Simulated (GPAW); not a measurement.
Planning a run of GPAW 26.7.0 on F (C2/m). The input:

```python
import json
import numpy as np
from gpaw.mpi import world
from gpaw.response.g0w0 import G0W0

gw = G0W0('full.gpw',
    filename='gw',
    kpts=[0, 12],
    bands=(12, 16),
    ecut=130.0,
    integrate_gamma='WS',
    ppa=True,
    ecut_extrapolation=True)
gw.calculate()
res = {mode: {k: v for k, v in r.items() if k != 'sigma_eskwn'}
       for mode, r in gw.all_results.items()}

if world.rank == 0:
    with open('result.json', 'w') as f:
        json.dump(res, f, default=lambda x: x.tolist())
```

```sh
mpirun -n 4 gpaw python run.py
```

The stored states that it reads are on a 4×4×2 mesh. Symmetry: C2/m, No. 12, monoclinic system. The conventional cell has a = 5.301 Å, b = 3.035 Å, c = 7.047 Å, α = 90.00°, β = 107.37°, γ = 90.00°. F has 1 F at 1.41 Å nearest. Nearest to F lie 1 F at 1.41 Å.

How long will it take on 4 MPI ranks of Arm Neoverse V1, shared host, and how much memory?

It took 93 s; on shared hardware allow 46 s to 3.1 min. Peak host memory was 1.1 GiB.

The screening grows as filled bands × empty bands × pairs of k points, times the square of the screening basis for the matrix.

[Paths, hosts, dates, memory and timing lines, banners, echoed tables and standing remarks are left out of the program output.]

[Logs are printed without paths, hosts, clocks, repeated set-up lines and the standing remarks that a program may print on its own settings, such as how far it seeks lower states.]

[Runs of the session that timed out or met a known fault of the program may be left out.]

[Hosts, paths, dates, database ids (printed as entryN), source tags and the programs' standing remarks are cut or masked in the printed files.]
